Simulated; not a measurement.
# The self-interstitial Si_i (4-fold void) in Si3N4 (P6_3/m) at charge +3

Aim: the structure, spin and electronic states of Si_i (4-fold void) in Si3N4 (P6_3/m) with charge +3. The model is a cell of 126 host atoms with 1 Si put in.

Calculated with an electronic-structure code; plane-wave PAW DFT, PBEsol; relaxation and single points of a defect supercell at fixed charge in a uniform background.

## (1) The structure

The cell holds 127 atoms: 55 Si and 72 N. Its edges and angles: a = 13.206 Å, b = 13.206 Å, c = 8.731 Å, α = 90.0°, β = 90.0°, γ = 120.0°. It derives from Si3N4 (space group P6_3/m). Nearest the centre at fractional (0.354, 0.639, 0.218): Si127 at 0.00 Å, N25 at 2.21 Å, Si2 at 2.21 Å, N29 at 2.21 Å, N35 at 2.21 Å, N71 at 2.54 Å, Si5 at 2.58 Å, Si11 at 2.85 Å. The cell carries charge +3.

Known beforehand: the electronic dielectric constant, (4.29, 4.29, 4.37), and the static one, (8.29, 8.29, 8.25), from a response run on this crystal (DFPT, PBEsol) at that run's own cell.

The cell's shortest repeat is 8.7 Å.

The total moment is held at 1 μB.

## (2) Relaxing the atoms, PBEsol

Each atom starts 0.05 Å or so off its site in a random direction. Forces are taken at one point at (¼, ¼, ¼). The cell holds 3 electrons fewer than the neutral one, with a uniform background that keeps it neutral on the whole. The electron count is odd, so at least one spin is unpaired; this run locks the moment at 1 μB.

qp3_M1.relax/input.yaml reads:

```yaml
crystal:
  lattice:
    - [11.43668588, 6.60297367, 0.0]
    - [-11.43668588, 6.60297367, 0.0]
    - [0.0, 0.0, 8.73076733]
  atoms:
    - { symbol: Si, position: [0.01950046, 0.80655545, 0.25] }
    - { symbol: Si, position: [0.3528338, 0.47322211, 0.25] }
    - { symbol: Si, position: [0.68616713, 0.13988878, 0.25] }
    - { symbol: Si, position: [0.21294502, 0.01950046, 0.08333333] }
    - { symbol: Si, position: [0.54627835, 0.68616713, 0.08333333] }
    - { symbol: Si, position: [0.87961168, 0.3528338, 0.08333333] }
    - { symbol: Si, position: [0.13988878, 0.45372165, 0.08333333] }
    - { symbol: Si, position: [0.47322211, 0.12038832, 0.08333333] }
    - { symbol: Si, position: [0.80655545, 0.78705498, 0.08333333] }
    - { symbol: Si, position: [0.19344455, 0.21294502, 0.25] }
    - { symbol: Si, position: [0.52677789, 0.87961168, 0.25] }
    - { symbol: Si, position: [0.86011122, 0.54627835, 0.25] }
    - { symbol: Si, position: [0.12038832, 0.6471662, 0.25] }
    - { symbol: Si, position: [0.45372165, 0.31383287, 0.25] }
    - { symbol: Si, position: [0.78705498, 0.98049954, 0.25] }
    - { symbol: Si, position: [0.31383287, 0.86011122, 0.08333333] }
    - { symbol: Si, position: [0.6471662, 0.52677789, 0.08333333] }
    - { symbol: Si, position: [0.98049954, 0.19344455, 0.08333333] }
    - { symbol: "N", position: [0.0, 0.66666667, 0.25] }
    - { symbol: "N", position: [0.33333333, 0.33333333, 0.25] }
    - { symbol: "N", position: [0.66666667, 0.0, 0.25] }
    - { symbol: "N", position: [0.0, 0.33333333, 0.08333333] }
    - { symbol: "N", position: [0.33333333, 0.0, 0.08333333] }
    - { symbol: "N", position: [0.66666667, 0.66666667, 0.08333333] }
    - { symbol: "N", position: [0.21345843, 0.45653274, 0.25] }
    - { symbol: "N", position: [0.54679176, 0.12319941, 0.25] }
    - { symbol: "N", position: [0.8801251, 0.78986608, 0.25] }
    - { symbol: "N", position: [0.09025902, 0.8801251, 0.08333333] }
    - { symbol: "N", position: [0.42359235, 0.54679176, 0.08333333] }
    - { symbol: "N", position: [0.75692569, 0.21345843, 0.08333333] }
    - { symbol: "N", position: [0.12319941, 0.57640765, 0.08333333] }
    - { symbol: "N", position: [0.45653274, 0.24307431, 0.08333333] }
    - { symbol: "N", position: [0.78986608, 0.90974098, 0.08333333] }
    - { symbol: "N", position: [0.21013392, 0.09025902, 0.25] }
    - { symbol: "N", position: [0.54346726, 0.75692569, 0.25] }
    - { symbol: "N", position: [0.87680059, 0.42359235, 0.25] }
    - { symbol: "N", position: [0.1198749, 0.21013392, 0.08333333] }
    - { symbol: "N", position: [0.45320824, 0.87680059, 0.08333333] }
    - { symbol: "N", position: [0.78654157, 0.54346726, 0.08333333] }
    - { symbol: "N", position: [0.24307431, 0.78654157, 0.25] }
    - { symbol: "N", position: [0.57640765, 0.45320824, 0.25] }
    - { symbol: "N", position: [0.90974098, 0.1198749, 0.25] }
    - { symbol: Si, position: [0.01950046, 0.80655545, 0.58333333] }
    - { symbol: Si, position: [0.3528338, 0.47322211, 0.58333333] }
    - { symbol: Si, position: [0.68616713, 0.13988878, 0.58333333] }
    - { symbol: Si, position: [0.21294502, 0.01950046, 0.41666667] }
    - { symbol: Si, position: [0.54627835, 0.68616713, 0.41666667] }
    - { symbol: Si, position: [0.87961168, 0.3528338, 0.41666667] }
    - { symbol: Si, position: [0.13988878, 0.45372165, 0.41666667] }
    - { symbol: Si, position: [0.47322211, 0.12038832, 0.41666667] }
    - { symbol: Si, position: [0.80655545, 0.78705498, 0.41666667] }
    - { symbol: Si, position: [0.19344455, 0.21294502, 0.58333333] }
    - { symbol: Si, position: [0.52677789, 0.87961168, 0.58333333] }
    - { symbol: Si, position: [0.86011122, 0.54627835, 0.58333333] }
    - { symbol: Si, position: [0.12038832, 0.6471662, 0.58333333] }
    - { symbol: Si, position: [0.45372165, 0.31383287, 0.58333333] }
    - { symbol: Si, position: [0.78705498, 0.98049954, 0.58333333] }
    - { symbol: Si, position: [0.31383287, 0.86011122, 0.41666667] }
    - { symbol: Si, position: [0.6471662, 0.52677789, 0.41666667] }
    - { symbol: Si, position: [0.98049954, 0.19344455, 0.41666667] }
    - { symbol: "N", position: [0.0, 0.66666667, 0.58333333] }
    - { symbol: "N", position: [0.33333333, 0.33333333, 0.58333333] }
    - { symbol: "N", position: [0.66666667, 0.0, 0.58333333] }
    - { symbol: "N", position: [0.0, 0.33333333, 0.41666667] }
    - { symbol: "N", position: [0.33333333, 0.0, 0.41666667] }
    - { symbol: "N", position: [0.66666667, 0.66666667, 0.41666667] }
    - { symbol: "N", position: [0.21345843, 0.45653274, 0.58333333] }
    - { symbol: "N", position: [0.54679176, 0.12319941, 0.58333333] }
    - { symbol: "N", position: [0.8801251, 0.78986608, 0.58333333] }
    - { symbol: "N", position: [0.09025902, 0.8801251, 0.41666667] }
    - { symbol: "N", position: [0.42359235, 0.54679176, 0.41666667] }
    - { symbol: "N", position: [0.75692569, 0.21345843, 0.41666667] }
    - { symbol: "N", position: [0.12319941, 0.57640765, 0.41666667] }
    - { symbol: "N", position: [0.45653274, 0.24307431, 0.41666667] }
    - { symbol: "N", position: [0.78986608, 0.90974098, 0.41666667] }
    - { symbol: "N", position: [0.21013392, 0.09025902, 0.58333333] }
    - { symbol: "N", position: [0.54346726, 0.75692569, 0.58333333] }
    - { symbol: "N", position: [0.87680059, 0.42359235, 0.58333333] }
    - { symbol: "N", position: [0.1198749, 0.21013392, 0.41666667] }
    - { symbol: "N", position: [0.45320824, 0.87680059, 0.41666667] }
    - { symbol: "N", position: [0.78654157, 0.54346726, 0.41666667] }
    - { symbol: "N", position: [0.24307431, 0.78654157, 0.58333333] }
    - { symbol: "N", position: [0.57640765, 0.45320824, 0.58333333] }
    - { symbol: "N", position: [0.90974098, 0.1198749, 0.58333333] }
    - { symbol: Si, position: [0.01950046, 0.80655545, 0.91666667] }
    - { symbol: Si, position: [0.3528338, 0.47322211, 0.91666667] }
    - { symbol: Si, position: [0.68616713, 0.13988878, 0.91666667] }
    - { symbol: Si, position: [0.21294502, 0.01950046, 0.75] }
    - { symbol: Si, position: [0.54627835, 0.68616713, 0.75] }
    - { symbol: Si, position: [0.87961168, 0.3528338, 0.75] }
    - { symbol: Si, position: [0.13988878, 0.45372165, 0.75] }
    - { symbol: Si, position: [0.47322211, 0.12038832, 0.75] }
    - { symbol: Si, position: [0.80655545, 0.78705498, 0.75] }
    - { symbol: Si, position: [0.19344455, 0.21294502, 0.91666667] }
    - { symbol: Si, position: [0.52677789, 0.87961168, 0.91666667] }
    - { symbol: Si, position: [0.86011122, 0.54627835, 0.91666667] }
    - { symbol: Si, position: [0.12038832, 0.6471662, 0.91666667] }
    - { symbol: Si, position: [0.45372165, 0.31383287, 0.91666667] }
    - { symbol: Si, position: [0.78705498, 0.98049954, 0.91666667] }
    - { symbol: Si, position: [0.31383287, 0.86011122, 0.75] }
    - { symbol: Si, position: [0.6471662, 0.52677789, 0.75] }
    - { symbol: Si, position: [0.98049954, 0.19344455, 0.75] }
    - { symbol: "N", position: [0.0, 0.66666667, 0.91666667] }
    - { symbol: "N", position: [0.33333333, 0.33333333, 0.91666667] }
    - { symbol: "N", position: [0.66666667, 0.0, 0.91666667] }
    - { symbol: "N", position: [0.0, 0.33333333, 0.75] }
    - { symbol: "N", position: [0.33333333, 0.0, 0.75] }
    - { symbol: "N", position: [0.66666667, 0.66666667, 0.75] }
    - { symbol: "N", position: [0.21345843, 0.45653274, 0.91666667] }
    - { symbol: "N", position: [0.54679176, 0.12319941, 0.91666667] }
    - { symbol: "N", position: [0.8801251, 0.78986608, 0.91666667] }
    - { symbol: "N", position: [0.09025902, 0.8801251, 0.75] }
    - { symbol: "N", position: [0.42359235, 0.54679176, 0.75] }
    - { symbol: "N", position: [0.75692569, 0.21345843, 0.75] }
    - { symbol: "N", position: [0.12319941, 0.57640765, 0.75] }
    - { symbol: "N", position: [0.45653274, 0.24307431, 0.75] }
    - { symbol: "N", position: [0.78986608, 0.90974098, 0.75] }
    - { symbol: "N", position: [0.21013392, 0.09025902, 0.91666667] }
    - { symbol: "N", position: [0.54346726, 0.75692569, 0.91666667] }
    - { symbol: "N", position: [0.87680059, 0.42359235, 0.91666667] }
    - { symbol: "N", position: [0.1198749, 0.21013392, 0.75] }
    - { symbol: "N", position: [0.45320824, 0.87680059, 0.75] }
    - { symbol: "N", position: [0.78654157, 0.54346726, 0.75] }
    - { symbol: "N", position: [0.24307431, 0.78654157, 0.91666667] }
    - { symbol: "N", position: [0.57640765, 0.45320824, 0.91666667] }
    - { symbol: "N", position: [0.90974098, 0.1198749, 0.91666667] }
    - { symbol: Si, position: [0.353657, 0.639349, 0.218405] }
  host:
    repeats: [1, 1, 3]
    atoms:
      - { symbol: Si, position: [0.01950046, 0.80655545, 0.75] }
      - { symbol: Si, position: [0.3528338, 0.47322211, 0.75] }
      # ... 40 more atoms of the perfect host
total_charge: 3
basis:
  ecutwfc: 420
  xc_grid: 2
hamiltonian:
  xc: pbesol
  pseudopotentials: { kind: paw, paw: { folder: soft_1 }, xc_functional: pbe }
kpoints:
  mp_grid: { grid: [1, 1, 1], shift: [0.25, 0.25, 0.25] }
magnetization:
  spin_polarized: true
  initial_magnetization: 1
  spin_locking: { lock_magnetization: hard }
scf:
  occupations: { method: fixed }
  max_iter: 80
output:
  forces: true
  charged_corrections:
    epsilon: [4.29, 4.29, 4.37]
    static_epsilon: [8.29, 8.29, 8.25]
    defect_position: [0.353657, 0.639349, 0.218405]
relax:
  f_tol: 0.02
  max_steps: 80
  random_displacement: { amplitude: 0.05, seed: 1339 }
checkpoint:
  write: "../qp3_M1.relax.run"
  compress: false
  write_wavefunctions: true
  write_every: 100000
```

The run is started by

```
dft run input.yaml --threads 8 --pin off --max-ram 15073MiB --backend cpu --events-out ev --progress --plain --runs-dir out
```

Numbers of over 12 decimals in the logs are rounded to 6 here.

Log:

```text
[... repeated set-up lines and file paths are left out, and long positions are rounded to six places ...]
Engine: dft, aarch64-unknown-linux-gnu
Pseudopotentials: kind: paw
Pseudopotential: Si, paw, valence charge 4, recommended cutoff 420 eV (normal), soft_1/Si.paw
Pseudopotential: N, paw, valence charge 5, recommended cutoff 420 eV (normal), soft_1/N.paw
Functional definition: PBEsol
  exchange = pbesol_x
  correlation = pbesol_c
Crystal: 127 atoms, lattice volume = 1318.628 Å³
Basis set: ecut = 420 eV, 25805 PW (Γ), exchange–correlation on 180×180×120 points (8 copies of the dense FFT grid, shifted against one another)
Bands: 416, of which v1, the nominal top of the filled ones, is band 289 counted from 1 (288 counted from 0)
Symmetry: 1 space group operations
k-points: 1
Non-local potential: Si, projectors of the file, l = 0: 2, l = 1: 2, l = 2: 1
Non-local potential: N, projectors of the file, l = 0: 2, l = 1: 2, l = 2: 1
PAW form: soft (Blöchl's): semilocal exchange-correlation on the pseudo side does not see the compensation charge
PAW frozen core: Si, regenerated for the run's functional, and the local potential with it (the file was generated under x = pbe(κ = 0.804, μ = 0.219515), c = pbe(β = 0.066725))
PAW frozen core: N, regenerated for the run's functional, and the local potential with it (the file was generated under x = pbe(κ = 0.804, μ = 0.219515), c = pbe(β = 0.066725))
PAW one-centre angular grid: Si, 110 points (default); XC on 64 Gauss nodes
PAW one-centre angular grid: N, 110 points (default); XC on 64 Gauss nodes
Initial density: superposition of atomic densities (chi_scale 0.1, normalization cell, long waves kept (reshape's long-wave potential 0.21 eV rms))
Starting moments: Σ|m| = 1 μB on 127 of 127 sites
Initial wavefunctions: pseudopotential atomic-orbital guess
Functional: x = pbesol(κ = 0.804, μ = 0.123457), c = pbesol(β = 0.046)
SCF iter   1: F=—  HF=-61705.669230 eV  |F-HF|=—  |Δ(HF+E_count)|=         —  Δρ=7.68e-2 (↑7.65e-2 ↓7.68e-2)  dr2=3.34e2  dr2_m=1.07e-1  M=1.000 μB ∫|m|=1.027 μB  β_m=0.30  ethr=3.10e-3  ⟨swp⟩=6.0  Hψ=3300  notcnv=0  defer=250
preconditioner: auto → Resta (q_TF=auto, 2.377 Å⁻¹)  ε∞=3.6  [insulator: Δε(μ)=0.650 eV  Ē_g=15.314 eV  n_scr=282 (ndim 8)  ℏωp=24.6 eV  f_vac=0.008  ε∞_Penn≈3.6]
spin=Collinear: Resta preconditioning applied to the charge; magnetization (m = ρ↑ − ρ↓) channel mixes plain (no charge-response kernel on spin).
SCF iter   2: F=—  HF=-61626.006345 eV  |F-HF|=—  |Δ(HF+E_count)|=    7.97e1  Δρ=3.85e-2 (↑3.85e-2 ↓3.83e-2)  dr2=7.95e1  dr2_m=5.98e-2  M=1.000 μB ∫|m|=1.038 μB  β_m=0.43  ethr=3.10e-3  ⟨swp⟩=3.0  Hψ=1435  notcnv=0  defer=251
SCF iter   3: F=—  HF=-61603.725576 eV  |F-HF|=—  |Δ(HF+E_count)|=    2.23e1  Δρ=1.60e-2 (↑1.47e-2 ↓1.60e-2)  dr2=7.63e0  dr2_m=9.43e-2  M=1.000 μB ∫|m|=1.101 μB  β_m=0.60  ethr=3.10e-3  ⟨swp⟩=3.0  Hψ=1172  notcnv=0  defer=251
SCF iter   4: F=—  HF=-61603.369336 eV  |F-HF|=—  |Δ(HF+E_count)|=   3.56e-1  Δρ=1.26e-2 (↑6.22e-3 ↓1.26e-2)  dr2=6.78e0  dr2_m=2.46e-1  M=1.000 μB ∫|m|=1.170 μB  β_m=0.54  ethr=1.32e-3  ⟨swp⟩=2.5  Hψ=1288  notcnv=0  defer=251
SCF iter   5: F=—  HF=-61602.562265 eV  |F-HF|=—  |Δ(HF+E_count)|=   8.07e-1  Δρ=5.97e-3 (↑2.09e-3 ↓5.97e-3)  dr2=1.36e0  dr2_m=7.87e-2  M=1.000 μB ∫|m|=1.134 μB  β_m=0.51  ethr=1.18e-3  ⟨swp⟩=2.0  Hψ=901  notcnv=0  defer=249
SCF iter   6: F=—  HF=-61602.468732 eV  |F-HF|=—  |Δ(HF+E_count)|=   9.35e-2  Δρ=3.38e-3 (↑1.37e-3 ↓3.38e-3)  dr2=4.58e-1  dr2_m=2.77e-2  M=1.000 μB ∫|m|=1.105 μB  β_m=0.51  ethr=2.36e-4  ⟨swp⟩=2.0  Hψ=1053  notcnv=0  defer=251
SCF iter   7: F=—  HF=-61602.476863 eV  |F-HF|=—  |Δ(HF+E_count)|=   8.13e-3  Δρ=3.56e-3 (↑7.44e-4 ↓3.56e-3)  dr2=5.45e-1  dr2_m=3.36e-2  M=1.000 μB ∫|m|=1.106 μB  β_m=0.52  ethr=7.94e-5  ⟨swp⟩=2.5  Hψ=831  notcnv=0  defer=251
[...]
SCF converged after 7 iterations
Stability checked in part: among states of this total moment the steps that led to this state did not find it unstable. No probe was made; neither looks for a lower state of another moment (fixed_total_moment; see scf.lower_state_search)
Magnetization: 1.0000 μB (289.0000 up, 288.0000 down)
Absolute magnetization: 1.0815 μB (∫|ρ↑−ρ↓|, with the PAW one-centre terms)
Spin contamination: 0.0021 ħ² per cell (⟨S²⟩ above its minimum at these occupations)
Per-site moments (μB) at R_I (Å): [(-7.254581884870987e-5, 0.715042), (0.000123656, 0.688049), (1.853072075535041e-5, 0.714847), [... 124 left out ...]
Free energy (F): -61609.661715 eV
Harris-Foulkes:  -61609.661715 eV  (|F-HF|=2.91e-10)
Internal energy: -61609.661715 eV  (E = F + TS)
E sigma→0 (E₀):  -61609.661715 eV
Fermi energy:    8.093744 (↑ 8.089019, ↓ 8.093744) eV
--- Per-component energies (eV) ---
  E_band       = 557.855199
  E_kinetic    = 11942.005423
  E_local      = -17950.635381  (includes V_loc(G=0)·N_el)
  E_nonlocal   = 3685.934181
  E_hartree    = 6308.288469
  E_xc         = -7400.667430
  E_vxc        = -8141.739698  (∫ρ·V_xc dr)
  E_paw        = -36287.594367  (= ΣΔE_a)
  E_vpaw       = -1594.351251  (= ΣTr[D̂ρ^β])
  E_aug_tail   = 0.064481  (compensation charges beyond the density's cutoff)
  E_ewald      = -21910.816044
  E_core_change = 3.758953  (= ΣΔE_core)
  E_smearing   = -0.000000  (= −TS)
  E_closure    = 0.000000  (closes the sum)
  E_deformation_potential = 49.406051  (in the stress; not in F)
  Σ components = -61609.661715   (vs F -61609.661715, Δ=0.00e0)
--- Forces (eV/Å), atoms counted from 1 ---
  atom   1  Si     0.00248497     0.00146731     0.00112925
  atom   2  Si    -0.01528985     0.00166792    -0.00615171
  [... 2 atoms left out ...]
  atom   5  Si    -0.01038936    -0.00769513     0.00357294
  [... 1 atom left out ...]
  atom   7  Si    -0.00789161     0.01759664     0.00581259
  [... 3 atoms left out ...]
  atom  11  Si    -0.00135537    -0.01791192    -0.00977183
  [... 13 atoms left out ...]
  atom  25  N      0.00307361    -0.00172304     0.00430047
  [... 3 atoms left out ...]
  atom  29  N      0.00803875     0.00325381     0.00405179
  [... 5 atoms left out ...]
  atom  35  N      0.00105252     0.00136572     0.00292205
  [... 11 atoms left out ...]
  atom  47  Si    -0.00808702    -0.00470497    -0.00732717
  [... 23 atoms left out ...]
  atom  71  N      0.00063420     0.00079884     0.00290135
  [... 55 atoms left out ...]
  atom 127  Si    -0.00910897     0.00026822    -0.00461015
  max |Σ_I F_I| component: 1.62e-5 eV/Å
--- Charged-cell corrections in eV (Makov–Payne, q = +3.000 e, ε = [8.290, 8.290, 8.250]) ---
  F (periodic)     = -61609.661715  (uncorrected; the corrections below are reported, never added to it)
  E_corr1          = +1.964605  (monopole, q²α_M/2ε̄L, of the cell on which ε is isotropic)
  F Makov-Payne    = -61607.697110  (F + E_corr1; no measured alignment; for a localised charge, not one spread in a band: unchecked)
  no potential alignment in this run, which stands beside a crystal: run the host's input off dft write-host-input, and read the two finished runs by dft place-levels (neither reads a slab, a wire or a sheet, whose cell leaves a vacuum)
--- Band table (eV) ---
  k-point 0 ↑: bands = ["-10.2765", "-9.6296", "-9.4780", "-9.3061", [... 408 left out ...] "17.2693", "17.3040", "17.3270", "17.3539"]
  k-point 0 ↓: bands = ["-10.2243", "-9.6098", "-9.4594", "-9.2930", [... 408 left out ...] "17.2787", "17.3086", "17.3333", "17.3584"]
--- Relaxed structure (11 steps of the walk, 10 accepted, 0 SCFs on fresh bases) ---
  F+E_penalty+E_count = -61609.66171525 eV   max|allowed force component| = 1.904e-2 eV/Å
  atoms:
    - { symbol: Si, position: [0.019987, 0.807353, 0.250912] }
    - { symbol: Si, position: [0.358961, 0.465096, 0.258102] }
    [... 2 atoms left out ...]
    - { symbol: Si, position: [0.558817, 0.693622, 0.078275] }
    [... 1 atom left out ...]
    - { symbol: Si, position: [0.135506, 0.449085, 0.079249] }
    [... 3 atoms left out ...]
    - { symbol: Si, position: [0.527686, 0.887950, 0.253149] }
    [... 13 atoms left out ...]
    - { symbol: N, position: [0.228195, 0.477152, 0.248128] }
    [... 3 atoms left out ...]
    - { symbol: N, position: [0.416687, 0.558421, 0.088955] }
    [... 5 atoms left out ...]
    - { symbol: N, position: [0.521823, 0.746493, 0.247946] }
    [... 11 atoms left out ...]
    - { symbol: Si, position: [0.546718, 0.685204, 0.421623] }
    [... 23 atoms left out ...]
    - { symbol: N, position: [0.424229, 0.545917, 0.419360] }
    [... 55 atoms left out ...]
    - { symbol: Si, position: [0.346599, 0.647879, 0.172486] }
```

Elapsed: 6.5 min, on 8 threads of Arm Neoverse V2, shared host; peak memory 5.6 GiB.

The steps of the relaxation:

```
step  energy less that of the first step (eV)  largest force component (eV/Å)
   1                                   0.0000                          6.1304
   2                                  -4.7036                          3.0992
   3                                  -6.9585                          0.4179
   4                                  -7.0274                          0.4940
   5                                  -6.8029                          1.4500
   6                                  -7.1473                          0.2285
   7                                  -7.1512                          0.2461
   8                                  -7.1732                          0.1413
   9                                  -7.1820                          0.0605
  10                                  -7.1839                          0.0311
  11                                  -7.1842                          0.0190
```

Relaxation step 5 was tried and not accepted.

The atoms that moved most (Å, from the sites as typed, ahead of the random displacement, the mean shift of all atoms taken out):

```
 atom      dx      dy      dz  length
Si127  -0.179   0.007  -0.406   0.444
  N35  -0.129  -0.214  -0.023   0.251
  N25  -0.068   0.231  -0.021   0.242
  N29  -0.212   0.029   0.044   0.219
  Si2   0.163  -0.016   0.066   0.176
  Si5   0.058   0.130  -0.049   0.150
 Si11  -0.085   0.059   0.022   0.106
  N38   0.028  -0.077   0.002   0.082
```

The largest force component ends at 0.0190 eV/Å, within the tolerance of 0.02 eV/Å. The energy fell by 7.18 eV, counted from the randomly displaced start.

Neighbours of Si127 at the end:

```
atom  distance (Å)
 N29         1.969
 N25         2.107
 N35         2.115
 Si2         2.609
 N31         2.641
 N38         2.656
 Si5         2.684
 N40         2.808
 Si7         2.830
```

[end of part 1 of 2]

[Logs are printed without paths, hosts, clocks, repeated set-up lines and the standing remarks that a program may print on its own settings, such as how far it seeks lower states.]

[Hosts, paths, dates, database ids (printed as entryN), source tags and the programs' standing remarks are cut or masked in the printed files.]

[A defect's name tells the site on which it was built; relaxed atoms can leave that site.]

[For some hosts the program warned that the k-mesh of the response run may be too coarse for force constants and the static dielectric constant; such warnings are not shown here.]
